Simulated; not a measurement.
# Phonon-limited resistivity and current polarisation of fcc nickel at 300 K in the two-current model

## Problem

Nickel serves as a ferromagnetic conductor in magnetic multilayers and spin-injecting contacts. Their design needs to know how well each spin conducts, whereas an ordinary resistance measurement gives only the total. Consider bulk fcc nickel at 300 K, magnetised and free of defects, with phonons as the only scatterers.

The coupling constants, plasma energies and densities of states below were computed with density-functional theory (PBE functional), without spin-orbit coupling. Starting structures of one or more of the runs came from the Crystallography Open Database.

| quantity | symbol | value | unit | origin |
| --- | --- | --- | --- | --- |
| transport coupling constant of the majority spin | λ_tr^maj | 0.05539 | – | computed [1] |
| Drude plasma energy of the majority spin | ħω_p^maj | 5.077 | eV | computed [1] |
| density of states of the majority spin, per cell | N^maj | 0.1735 | states/eV | computed [1] |
| root-mean-square phonon energy of its transport Eliashberg function | ħω_2^maj | 25.7 | meV | computed [1] |
| transport coupling constant of the minority spin | λ_tr^min | 0.3752 | – | computed [1] |
| Drude plasma energy of the minority spin | ħω_p^min | 4.891 | eV | computed [1] |
| density of states of the minority spin, per cell | N^min | 1.463 | states/eV | computed [1] |
| root-mean-square phonon energy of its transport Eliashberg function | ħω_2^min | 25.0 | meV | computed [1] |
| temperature | T | 300 | K | chosen condition |
| meshes of the full calculation: k mesh of the density; phonon wavevectors solved; fine mesh of the Fermi-surface sums (the scattering mesh) | meshes | 18×18×18; 6×6×6; 28×28×28 | – | computed [1] |
| mean resistivity at 300 K on a scattering mesh of half the divisions, relative to the full mesh (a gauge of the mesh error) | δ_mesh | −0.37 | % | computed [1] |
| volume per atom of the cell used | V_calc | 10.89 | Å³ | computed [1] |
| volume per atom of the measured cell | V_exp | 10.94 | Å³ | cell of a diffraction study, from a crystallographic database (temperature not stated) |
| size of the change of λ_tr between the two finest scattering meshes | δλ_tr | 8.5 | % | computed [1] |

[1] Computed: unnamed code, DFT PBE, scalar-relativistic, plane waves, PAW.

Constants: k_B = 8.6173×10⁻⁵ eV/K; ε_0 = 8.8542×10⁻¹² F/m; ħ = 6.5821×10⁻¹⁶ eV s.

(a) Derive the resistivity of one spin channel from its Boltzmann equation.

(b) Find both channel resistivities, the total resistivity and the spin polarisation of the current. Does the current's polarisation follow that of the density of states?

(c) How far could spin mixing raise the resistivity, and how far can the results be trusted for real nickel?

## Solution

### One spin in a field

Without spin-orbit coupling and magnons, a phonon cannot flip a spin, so each spin obeys its own equation. All sums below run over the states of one spin in a volume V. Write the occupation as f = f₀ + (−∂f₀/∂ε)φ. In a weak field E along x, the steady linearised Boltzmann equation is

eE v_x (−∂f₀/∂ε) = −(1/k_BT) Σ_k′ P_kk′ (φ_k − φ_k′)

Here P_kk′ is the equilibrium transition rate, symmetric by detailed balance. The first approximation is a rigid shift of the Fermi surface, φ = −eEτv_x. Multiplying by v_x, summing over k and using the symmetry of P gives

1/τ = Σ_kk′ P_kk′ (v_x − v_x′)² / [2k_BT Σ_k v_x² (−∂f₀/∂ε)]

The current density is (−e/V) Σ v_x(−∂f₀/∂ε)φ. With −∂f₀/∂ε replaced by δ(ε − E_F), this yields

σ = ε₀ω_p²τ, ω_p² = (e²/ε₀V) Σ v_x² δ(ε − E_F)

### The phonon integral

The golden rule gives, for absorption of a phonon of frequency ω_ν, the rate

(2π/ħ)|g|² f₀(ε)[1 − f₀(ε + ħω_ν)] n(ω_ν) δ(ε′ − ε − ħω_ν)

Emission is the reverse process and doubles the sum. The second approximation takes velocities and matrix elements g as constant within a few k_BT of E_F. The energy integral is then

n ∫dε f₀(ε)[1 − f₀(ε + ħω)] = ħω n(n + 1) = ħω / [4 sinh²(x/2)], x = ħω/k_BT

Define the transport Eliashberg function as

α²F_tr(ω) = Σ_kk′ν |g|² (v_x − v_x′)² δ(ε − E_F) δ(ε′ − E_F) δ(ħω − ħω_ν) / [2 Σ_k v_x² δ(ε − E_F)]

Substitution gives Ziman's result:

1/τ = (4πk_BT/ħ) ∫(dω/ω) α²F_tr(ω) [(x/2)/sinh(x/2)]²

The third approximation is to cut the expansion of the bracket,

[(x/2)/sinh(x/2)]² = 1 − x²/12 + x⁴/240 − …

after its second term. With λ_tr = 2∫(dω/ω) α²F_tr and ω₂² = (2/λ_tr)∫dω ω α²F_tr,

ħ/τ = 2πλ_tr k_BT [1 − (ħω₂)²/12(k_BT)²]

ρ = 1/(ε₀ω_p²τ) = ħ(ħ/τ) / [ε₀(ħω_p)²]

### The two channels at 300 K

The thermal energy, with 10³ converting eV to meV, is

k_BT = 8.6173×10⁻⁵ × 300 × 10³ = 25.85 meV

For the majority spin:

ħ/τ_maj = 2π × 0.05539 × 25.85 × [1 − (25.7/25.85)²/12]

= 2π × 0.05539 × 25.85 × 0.9176 = 8.255 meV

In the resistivity, 10⁻³ converts meV to eV and 10⁸ converts Ω m to µΩ cm:

ρ_maj = 6.5821×10⁻¹⁶ × 8.255 × 10⁻³ × 10⁸ / (8.8542×10⁻¹² × 5.077²) = 2.381 µΩ cm

For the minority spin:

ħ/τ_min = 2π × 0.3752 × 25.85 × [1 − (25.0/25.85)²/12]

= 2π × 0.3752 × 25.85 × 0.9221 = 56.19 meV

ρ_min = 6.5821×10⁻¹⁶ × 56.19 × 10⁻³ × 10⁸ / (8.8542×10⁻¹² × 4.891²) = 17.46 µΩ cm

### Parallel currents and their polarisation

The conductivities add, so 1/ρ = 1/ρ_maj + 1/ρ_min:

ρ = 2.381 × 17.46 / (2.381 + 17.46) = 2.095 µΩ cm

β = (ρ_min − ρ_maj)/(ρ_min + ρ_maj) = (17.46 − 2.381)/(17.46 + 2.381) = 0.760

The density of states is polarised the other way:

P_N = (N_maj − N_min)/(N_maj + N_min) = (0.1735 − 1.463)/(0.1735 + 1.463) = −0.788

The minority d band crosses the Fermi level, while the majority d band is full. The minority d states are numerous but slow, so the two plasma energies are nearly equal. What they do supply is final states for scattering: λ_tr is about seven times larger for the minority spin. The majority spin therefore carries nearly nine tenths of the current.

### The limit of complete spin mixing

If spin-flip collisions force the same shift on both Fermi surfaces, one τ serves both spins. In the variational expression for 1/τ, numerators and denominators are then summed over spin. Each denominator is proportional to that spin's ω_p², so

1/τ_mix = Σ_s(ω_p,s²/τ_s) / Σ_s ω_p,s²

ρ_mix = Σ_s(ω_p,s²/τ_s) / [ε₀(Σ_s ω_p,s²)²]

ρ_mix = 6.5821×10⁻¹⁶ × (8.255 × 5.077² + 56.19 × 4.891²) × 10⁻³ × 10⁸ / [8.8542×10⁻¹² × (5.077² + 4.891²)²] = 4.686 µΩ cm

This is phonon resistivity only; the spin-flip collisions add their own. With a common τ the currents divide as ω_p², so β falls almost to zero.

### Comparison with the full Boltzmann solution

| quantity | this estimate | held against | unit | estimate less reference |
| --- | --- | --- | --- | --- |
| resistivity at 300 K | 2.095 | 1.878 (a) | µΩ cm | +0.217 (+11.6 %) |

(a) Full calculation, as in [1].

The reference is a calculation, not a measurement. It solves the Boltzmann equation for each spin without assuming a rigid shift, and the simple estimate lies 11.6 % above it.

The rigid shift errs in this direction. Write the Boltzmann equation as X = Pφ, with P symmetric and non-negative. For any trial ψ, Schwarz's inequality gives ⟨φ,Pφ⟩ ≥ ⟨ψ,X⟩²/⟨ψ,Pψ⟩. The left side is proportional to the true conductivity and the right side to the trial one, so a trial shift can only overstate the resistivity. The full calculation shows that the overstatement falls almost wholly on the majority channel, whose resistivity comes out roughly an eighth too high.

The size of this error is known too. With the rigid shift kept, but the complete phonon integral taken on the same scattering mesh, the full calculation gives about 2.1 µΩ cm. The rigid shift therefore accounts for practically the whole miss. The mesh does not cause it, since estimate and reference share the same one. It does leave some doubt in the coupling constants: λ_tr changes by up to 8.5 % between the two finest meshes, while the reference resistivity moves by only 0.37 %. The cut series matters little: its next term would raise ρ by about half a percent, widening the gap.

The polarisation is sturdier. A common error in both λ_tr cancels, and since dβ/d ln(ρ_min/ρ_maj) = (1 − β²)/2, an 8.5 % error in one of them shifts β by only about 0.02.

### What this says about real nickel

The measured room-temperature resistivity of pure nickel lies well above the two-current value, and above the fully mixed one too. Mixing of phonon-limited currents therefore cannot close the gap; scattering by magnons, which adds resistivity of its own, is the likely main remainder. The 2.095 µΩ cm is best read as the phonon part without mixing, and β = 0.760 as a value that spin mixing lowers. PBE is also known to exaggerate nickel's exchange splitting, an error both calculations share. The cell volume is close to the measured one and is no large source of error.

### Range of validity

- **Low temperature:** near 150 K, where x is about 2, the cut series is already nearly a tenth too low. The rigid shift also errs more and more on cooling. Below that temperature the full Boltzmann solution is therefore needed, and at the lowest temperatures a finer scattering mesh as well; in the coldest samples impurities, electron–electron collisions and magnons take over.
- **High temperature:** the moments are frozen at their zero-temperature size. As the Curie temperature nears, spin disorder dominates and fixed majority and minority channels lose their meaning.
- **Size:** τ_maj is about 0.08 ps, which at a rough Fermi velocity of 10⁶ m/s gives a path of several tens of nanometres. Surfaces and grain boundaries therefore add resistivity in films of this thickness, and noticeably even in somewhat thicker ones.
- **Alloying:** impurities scatter the two spins in their own proportions and can change β strongly.
- **Coupling:** ħ/τ must stay small against the distance from E_F to the band edges. The minority d band meets this least comfortably; beyond it, a treatment with broadened bands replaces the Boltzmann equation.

Wall times in the study that this comes from, which may hold more runs than are used here (PBE, spin-polarised, Ni, 1 atom, cutoff 420 eV), all on 4 threads of Intel Xeon Platinum 8488C (Sapphire Rapids), shared host:

| run | k-mesh | q-mesh | dense mesh | wall time |
| --- | --- | --- | --- | --- |
| cell relaxation | 14×14×14 | – | – | 3.4 s |
| DFPT phonons and electron-phonon coupling | 18×18×18 | 6×6×6 | 28×28×28 | 16 min |
